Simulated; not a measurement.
# Cost against accuracy in the optics of GaP

Settings are changed, step by step, from a base run on GaP.

Calculated with an electronic-structure code; DFT, PBE, plane-wave PAW, default files, scalar-relativistic, independent-particle optical response without local fields.

In doubt: masses and optical values from hybrid runs of this build are listed as unsure, which bears on optical spectra.

### Step 1. Set-up

Symmetry: F-43m, No. 216, cubic system. Conventional cell: a = 5.451 Å, b = 5.451 Å, c = 5.451 Å, α = 90.00°, β = 90.00°, γ = 90.00°. Ga has 4 P at 2.36 Å nearest. Nearest to P lie 4 Ga at 2.36 Å. Farther neighbours are not listed.

### Step 2. Spectrum

With the density converged, the vertical transitions are summed over the zone.

input.yaml reads:

```yaml
crystal:
  lattice:
    - [0.0, 2.72525, 2.72525]
    - [2.72525, 0.0, 2.72525]
    - [2.72525, 2.72525, 0.0]
  atoms:
    - { symbol: Ga, position: [0.0, 0.0, 0.0] }
    - { symbol: P, position: [0.75, 0.75, 0.75] }
kpoints:
  mp_grid: { grid: [7, 7, 7] }
scf:
  occupations: { method: fixed }
hamiltonian:
  xc: pbe
  pseudopotentials: { kind: paw }
output:
  optics:
    e_range: [0, 20]
    de: 0.05
    sigma: 0.15
    nscf_kmesh: { grid: [8, 8, 8] }
    bands: { spectra_wanted_up_to: 20 }
```

Command:

```bash
$ dft run input.yaml --threads 4 --pin off --max-ram 8192MiB --backend cpu --events-out ev --progress --plain --runs-dir out
```

Numbers of over 12 decimals in the logs are rounded to 6 here.

The log of the run:

```text
[...]
Crystal: 2 atoms, lattice volume = 40.481 Å³
Basis set: ecut = 420 eV, 749 PW (Γ)
Bands: 13, of which v1, the nominal top of the filled ones, is band 9 counted from 1 (8 counted from 0)
[...]
Space group: F-43m (ITA 216), of the structure as read, at distance tolerance 3.4e-5 Å
k-points: 20 of 343 (time reversal used)
[...]
preconditioner: auto → none  [insulator: Δε(μ)=1.580 eV  Ē_g=15.508 eV  n_scr=14 (ndim 8)  ℏωp=24.8 eV  f_vac=0.011  ε∞_Penn≈3.5]
[...]
SCF 1 converged in 9 iterations: F = -4539.544212 eV  dr2 = 7.82e-12
[...]
SCF converged after 9 iterations
Free energy (F): -4539.544212 eV
[...]
Fermi energy:    7.087828 eV
[...]
(head of the table of spectra)
# eps_inf(xx yy zz) = 10.897215 10.897215 10.897215
# eps_inf_bands = all
# eps_inf_summed_bands(xx yy zz) = 10.850617 10.850617 10.850617
# eps_inf_completed(xx yy zz) = 10.897215 10.897215 10.897215
# k_sum = mesh_cells
# eps2_relative_error = 0.0035
# eps_inf_relative_error = 0.0037
# f_sum_n_eff(xx yy zz) = 8.717012 8.717012 8.717012 of n_electrons = 18.000000
# f_sum_n_eff_momentum_only(xx yy zz) = 8.952867 8.952867 8.952867
# n_bands = 30
# n_bands_set_by = photon_energy
# valid_up_to_ev = 29.045713
# evaluated_top_ev = 48.100000
# all_electron_strengths = true
# band_completion = completed
# lanczos_steps = 7
# wanted_up_to_ev = 20.000000
# change_inside_cells = 0.0003 (estimated)
```

Elapsed: 3.5 s, on 4 threads of AMD EPYC 7R13 (Zen 3), shared host; peak memory 0.61 GiB; 12 s of CPU time.

This step gave:

```
electronic dielectric constant ε∞, mean over x, y and z (by symmetry where fewer were run)                                                          : 10.90
absorption onset, first axis (α over 10⁴ cm⁻¹, or the direct gap if that lies higher)                                                               : 1.906 eV
main peak of Im epsilon, first axis                                                                                                                 : 4.480 eV
centre of weight of the strongest loss peak in the window                                                                                           : 15.98 eV
photocurrent from vertical transitions in a film 500 nm thick on a perfect mirror (two passes), AM1.5G, no front reflection, all carriers collected : 16.70 mA/cm²
least direct gap on the mesh                                                                                                                        : 1.828 eV
bands summed                                                                                                                                        : 30
spectra valid up to                                                                                                                                 : 29.05 eV
program's estimate of the k-sum error in Im epsilon                                                                                                 : 0.35 %
electrons in the f-sum                                                                                                                              : 8.717
```

The Im ε, any direction has structure finer than the step of the table below, so its rows give means over 1 eV, whole bins alone (the curve runs from 0 to 20 eV). Peaks (eV: height): 4.5: 37.3.

Im ε, any direction against photon energy; means over each step:

| photon energy (eV) | Im ε, any direction |
| --- | --- |
| 1 | 0 |
| 2 | 0.660 |
| 3 | 9.89 |
| 4 | 19.8 |
| 5 | 17.9 |
| 6 | 10.1 |
| 7 | 4.72 |
| 8 | 2.71 |
| 9 | 2.16 |
| 10 | 1.42 |
| 11 | 0.905 |
| 12 | 0.611 |
| 13 | 0.437 |
| 14 | 0.323 |
| 15 | 0.226 |
| 16 | 0.191 |
| 17 | 0.231 |
| 18 | 0.192 |
| 19 | 0.225 |

### Step 3. Base functional on a coarse mesh, 7×7×7

To tell the functional's effect from that of the sum over k, the base functional is repeated as a sum at the points of a coarse mesh.

input.yaml, the sections that differ from step 2:

```yaml
kpoints:
  mp_grid: { grid: [5, 5, 5] }
scf:
  occupations: { method: fixed }
  n_extra_bands: 12
output:
  optics:
    e_range: [0, 12]
    de: 0.05
    sigma: 0.2
    nscf_kmesh: { grid: [7, 7, 7] }
    kdotp_interpolation: "off"
    bands: scf
# crystal, hamiltonian: as in step 2
```

The log of the run:

```text
[...]
Crystal: 2 atoms, lattice volume = 40.481 Å³
Basis set: ecut = 420 eV, 749 PW (Γ)
Bands: 21, of which v1, the nominal top of the filled ones, is band 9 counted from 1 (8 counted from 0)
[...]
k-points: 10 of 125 (time reversal used)
[...]
SCF 1 converged in 10 iterations: F = -4539.504569 eV  dr2 = 3.62e-13
[...]
SCF converged after 10 iterations
Free energy (F): -4539.504569 eV
[...]
Fermi energy:    7.103257 eV
[...]
(head of the table of spectra)
# eps_inf(xx yy zz) = 12.282408 12.282408 12.282408
# eps_inf_bands = summed_by_request
# eps_inf_summed_bands(xx yy zz) = 12.282408 12.282408 12.282408
# k_sum = mesh_points (output.optics.kdotp_interpolation: off)
# eps_inf_relative_error = 0.1687
# f_sum_n_eff(xx yy zz) = 8.296544 8.296544 8.296544 of n_electrons = 18.000000
# f_sum_n_eff_momentum_only(xx yy zz) = 8.778781 8.778781 8.778781
# n_bands = 21
# valid_up_to_ev = 18.557232
# evaluated_top_ev = 39.800000
# all_electron_strengths = true
```

Elapsed: 1.1 s, on 4 threads; peak memory 0.42 GiB.

Numbers from this step:

* electronic dielectric constant ε∞, mean over x, y and z (by symmetry where fewer were run): 12.28
* least direct gap on the mesh: 1.825 eV
* bands summed: 21
* spectra valid up to: 18.56 eV
* electrons in the f-sum: 8.297

The sum runs over mesh points 0.29 Å⁻¹ apart with no interpolation, so peaks are partly noise of the mesh and static values carry its error.

The runs together. The Im ε by photon energy; read off at these points:

```csv
photon energy (eV),base run,"base functional on a coarse mesh, 7×7×7"
1.00,0,0
1.50,2.2e-4,0.290
2.00,0.616,1.87
2.50,1.87,5.04
2.80,9.72,31.5
3.00,13.4,9.93
3.50,11.1,7.99
4.00,18.0,25.0
4.35,30.7,44.7
4.50,37.3,36.4
5.00,14.4,5.23
5.50,11.8,9.28
6.00,10.2,10.8
6.50,6.55,10.5
7.00,4.58,5.91
7.50,3.35,2.52
8.00,2.62,2.69
8.50,2.61,0.922
9.00,2.14,1.50
9.50,1.60,2.33
10.00,1.49,1.85
10.50,1.11,0.602
11.00,0.902,1.02
11.50,0.726,0.707
12.00,0.593,0.743
12.50,0.549,-
13.00,0.426,-
13.50,0.361,-
14.00,0.323,-
14.50,0.272,-
15.00,0.229,-
15.50,0.182,-
16.00,0.188,-
16.50,0.211,-
17.00,0.224,-
17.50,0.242,-
18.00,0.174,-
18.50,0.199,-
19.00,0.269,-
19.50,0.189,-
20.00,0.207,-
```

ε∞ goes from 10.9 to 12.3 and the least direct gap hardly moves (1.828 to 1.825 eV), in 33 % of the base run's time. The lines are 0.2 eV wide here and 0.15 eV there, which moves peaks by itself. This run lacks the estimate for the higher bands; the summed bands alone gave 10.9 in the other.

### Step 4. Hybrid HSE06

A hybrid functional mixes in exact exchange, which opens the gap towards quasiparticle values at a higher cost.

This step: DFT, HSE06, plane-wave PAW, default files, scalar-relativistic, independent-particle optical response without local fields.

Changes to input.yaml since step 3:

```diff
@@ -14,3 +14,3 @@
 hamiltonian:
-  xc: pbe
+  xc: hse06
   pseudopotentials: { kind: paw }
@@ -22,3 +22,2 @@
     nscf_kmesh: { grid: [7, 7, 7] }
-    kdotp_interpolation: "off"
     bands: scf
```

The log of the run:

```text
[...]
Crystal: 2 atoms, lattice volume = 40.481 Å³
Basis set: ecut = 420 eV, 749 PW (Γ)
Bands: 21, of which v1, the nominal top of the filled ones, is band 9 counted from 1 (8 counted from 0)
[...]
k-points: 10 of 125 (time reversal used)
[...]
SCF 4 converged in 3 iterations: F = -4540.573853 eV  dr2 = 6.20e-12
[...]
Free energy (F): -4540.573853 eV
[...]
Fermi energy:    6.655838 eV
[...]
(head of the table of spectra)
# eps_inf(xx yy zz) = 8.794868 8.794868 8.794868
# eps_inf_bands = summed_by_request
# eps_inf_summed_bands(xx yy zz) = 8.794868 8.794868 8.794868
# k_sum = mesh_points (a hybrid's exchange is known at the k-points alone)
# f_sum_n_eff(xx yy zz) = 9.271223 9.271223 9.271223 of n_electrons = 18.000000
# f_sum_n_eff_momentum_only(xx yy zz) = 7.629679 7.629679 7.629679
# n_bands = 21
# valid_up_to_ev = 11.670574
# evaluated_top_ev = 44.250000
# all_electron_strengths = true
```

It took 2.4 min on 4 threads; peak memory 0.97 GiB.

Numbers from this step:

* electronic dielectric constant ε∞, mean over x, y and z (by symmetry where fewer were run): 8.795
* least direct gap on the mesh: 2.813 eV
* spectra valid up to: 11.67 eV
* electrons in the f-sum: 9.271

The sum runs over mesh points 0.29 Å⁻¹ apart with no interpolation, so peaks are partly noise of the mesh and static values carry its error.

The runs together. The Im ε by photon energy; read off at these points:

```
photon energy (eV)  yardstick  hybrid HSE06
              1.00          0             0
              1.50      0.290             0
              1.80       3.98             0
              2.00       1.87             0
              2.50       5.04         0.187
              2.80       31.5          2.15
              3.00       9.93         0.899
              3.50       7.99          6.80
              3.75       16.1          23.0
              4.00       25.0          3.72
              4.35       44.7          3.52
              4.50       36.4          7.88
              5.00       5.23          24.1
              5.30       4.83          40.7
              5.50       9.28          25.3
              5.80       16.2          5.91
              6.00       10.8          4.33
              6.50       10.5          8.40
              7.00       5.91          10.8
              7.50       2.52          12.2
              8.00       2.69          6.02
              8.50      0.922          3.42
              9.00       1.50          3.23
              9.50       2.33          1.11
             10.00       1.85         0.727
             10.50      0.602          3.43
             11.00       1.02          1.75
             11.50      0.707          1.26
             12.00      0.743             -
```

Against “base functional on a coarse mesh, 7×7×7”: ε∞ goes from 12.3 to 8.79 and the least direct gap goes from 1.82 to 2.81 eV, at 123 times that run's time.

### Step 5. Functional LDA

Another local or semilocal functional on the same cell shows how much of the result is the choice of functional.

This step: DFT, LDA, plane-wave PAW, default files, scalar-relativistic, independent-particle optical response without local fields.

input.yaml reads:

```yaml
crystal:
  lattice:
    - [0.0, 2.72525, 2.72525]
    - [2.72525, 0.0, 2.72525]
    - [2.72525, 2.72525, 0.0]
  atoms:
    - { symbol: Ga, position: [0.0, 0.0, 0.0] }
    - { symbol: P, position: [0.75, 0.75, 0.75] }
kpoints:
  mp_grid: { grid: [7, 7, 7] }
scf:
  occupations: { method: fixed }
hamiltonian:
  xc: lda
  pseudopotentials: { kind: paw }
output:
  optics:
    e_range: [0, 20]
    de: 0.05
    sigma: 0.15
    nscf_kmesh: { grid: [8, 8, 8] }
    bands: { spectra_wanted_up_to: 20 }
```

The log of the run:

```text
[...]
Crystal: 2 atoms, lattice volume = 40.481 Å³
Basis set: ecut = 420 eV, 749 PW (Γ)
Bands: 13, of which v1, the nominal top of the filled ones, is band 9 counted from 1 (8 counted from 0)
[...]
k-points: 20 of 343 (time reversal used)
[...]
SCF 1 converged in 8 iterations: F = -4433.749791 eV  dr2 = 3.65e-12
[...]
SCF converged after 8 iterations
Free energy (F): -4433.749791 eV
[...]
Fermi energy:    6.843211 eV
[...]
(head of the table of spectra)
# eps_inf(xx yy zz) = 11.629166 11.629166 11.629166
# eps_inf_bands = all
# eps_inf_summed_bands(xx yy zz) = 11.582131 11.582131 11.582131
# eps_inf_completed(xx yy zz) = 11.629166 11.629166 11.629166
# k_sum = mesh_cells
# eps2_relative_error = 0.0037
# eps_inf_relative_error = 0.0037
# f_sum_n_eff(xx yy zz) = 8.703424 8.703424 8.703424 of n_electrons = 18.000000
# f_sum_n_eff_momentum_only(xx yy zz) = 8.975486 8.975486 8.975486
# n_bands = 30
# n_bands_set_by = photon_energy
# valid_up_to_ev = 29.049342
# evaluated_top_ev = 48.050000
# all_electron_strengths = true
# band_completion = completed
# lanczos_steps = 7
# wanted_up_to_ev = 20.000000
# change_inside_cells = 0.0003 (estimated)
```

It took 3.5 s on 4 threads; peak memory 0.62 GiB.

This step gave:

| Property | Result |
| --- | --- |
| electronic dielectric constant ε∞, mean over x, y and z (by symmetry where fewer were run) | 11.63 |
| absorption onset, first axis (α over 10⁴ cm⁻¹, or the direct gap if that lies higher) | 1.697 eV |
| main peak of Im epsilon, first axis | 4.357 eV |
| centre of weight of the strongest loss peak in the window | 15.93 eV |
| photocurrent from vertical transitions in a film 500 nm thick on a perfect mirror (two passes), AM1.5G, no front reflection, all carriers collected | 22.36 mA/cm² |
| least direct gap on the mesh | 1.608 eV |
| bands summed | 30 |
| spectra valid up to | 29.05 eV |
| program's estimate of the k-sum error in Im epsilon | 0.37 % |
| electrons in the f-sum | 8.703 |

The runs together. Table of Im ε by photon energy; read off at these points:

| photon energy (eV) | base run | functional LDA |
| --- | --- | --- |
| 1.00 | 0 | 0 |
| 1.50 | 2.2e-4 | 0.0554 |
| 2.00 | 0.616 | 1.09 |
| 2.50 | 1.87 | 4.45 |
| 3.00 | 13.4 | 13.1 |
| 3.50 | 11.1 | 11.3 |
| 4.00 | 18.0 | 20.7 |
| 4.35 | 30.7 | 38.8 |
| 4.50 | 37.3 | 30.6 |
| 5.00 | 14.4 | 13.2 |
| 5.50 | 11.8 | 11.8 |
| 6.00 | 10.2 | 9.04 |
| 6.50 | 6.55 | 6.16 |
| 7.00 | 4.58 | 4.27 |
| 7.50 | 3.35 | 3.16 |
| 8.00 | 2.62 | 2.48 |
| 8.50 | 2.61 | 2.63 |
| 9.00 | 2.14 | 1.99 |
| 9.50 | 1.60 | 1.53 |
| 10.00 | 1.49 | 1.40 |
| 10.50 | 1.11 | 1.06 |
| 11.00 | 0.902 | 0.854 |
| 11.50 | 0.726 | 0.689 |
| 12.00 | 0.593 | 0.574 |
| 12.50 | 0.549 | 0.529 |
| 13.00 | 0.426 | 0.407 |
| 13.50 | 0.361 | 0.348 |
| 14.00 | 0.323 | 0.310 |
| 14.50 | 0.272 | 0.263 |
| 15.00 | 0.229 | 0.222 |
| 15.50 | 0.182 | 0.184 |
| 16.00 | 0.188 | 0.183 |
| 16.50 | 0.211 | 0.204 |
| 17.00 | 0.224 | 0.216 |
| 17.50 | 0.242 | 0.239 |
| 18.00 | 0.174 | 0.168 |
| 18.50 | 0.199 | 0.193 |
| 19.00 | 0.269 | 0.262 |
| 19.50 | 0.189 | 0.190 |
| 20.00 | 0.207 | 0.204 |

ε∞ goes from 10.9 to 11.6, the least direct gap goes from 1.83 to 1.61 eV, the onset goes from 1.91 to 1.70 eV and the main peak goes from 4.48 to 4.36 eV, at about the same cost.

(Continued in part 2 of 2.)

[Logs are printed without paths, hosts, clocks, repeated set-up lines and the standing remarks that a program may print on its own settings, such as how far it seeks lower states.]

[Hosts, paths, dates, database ids (printed as entryN), source tags and the programs' standing remarks are cut or masked in the printed files.]
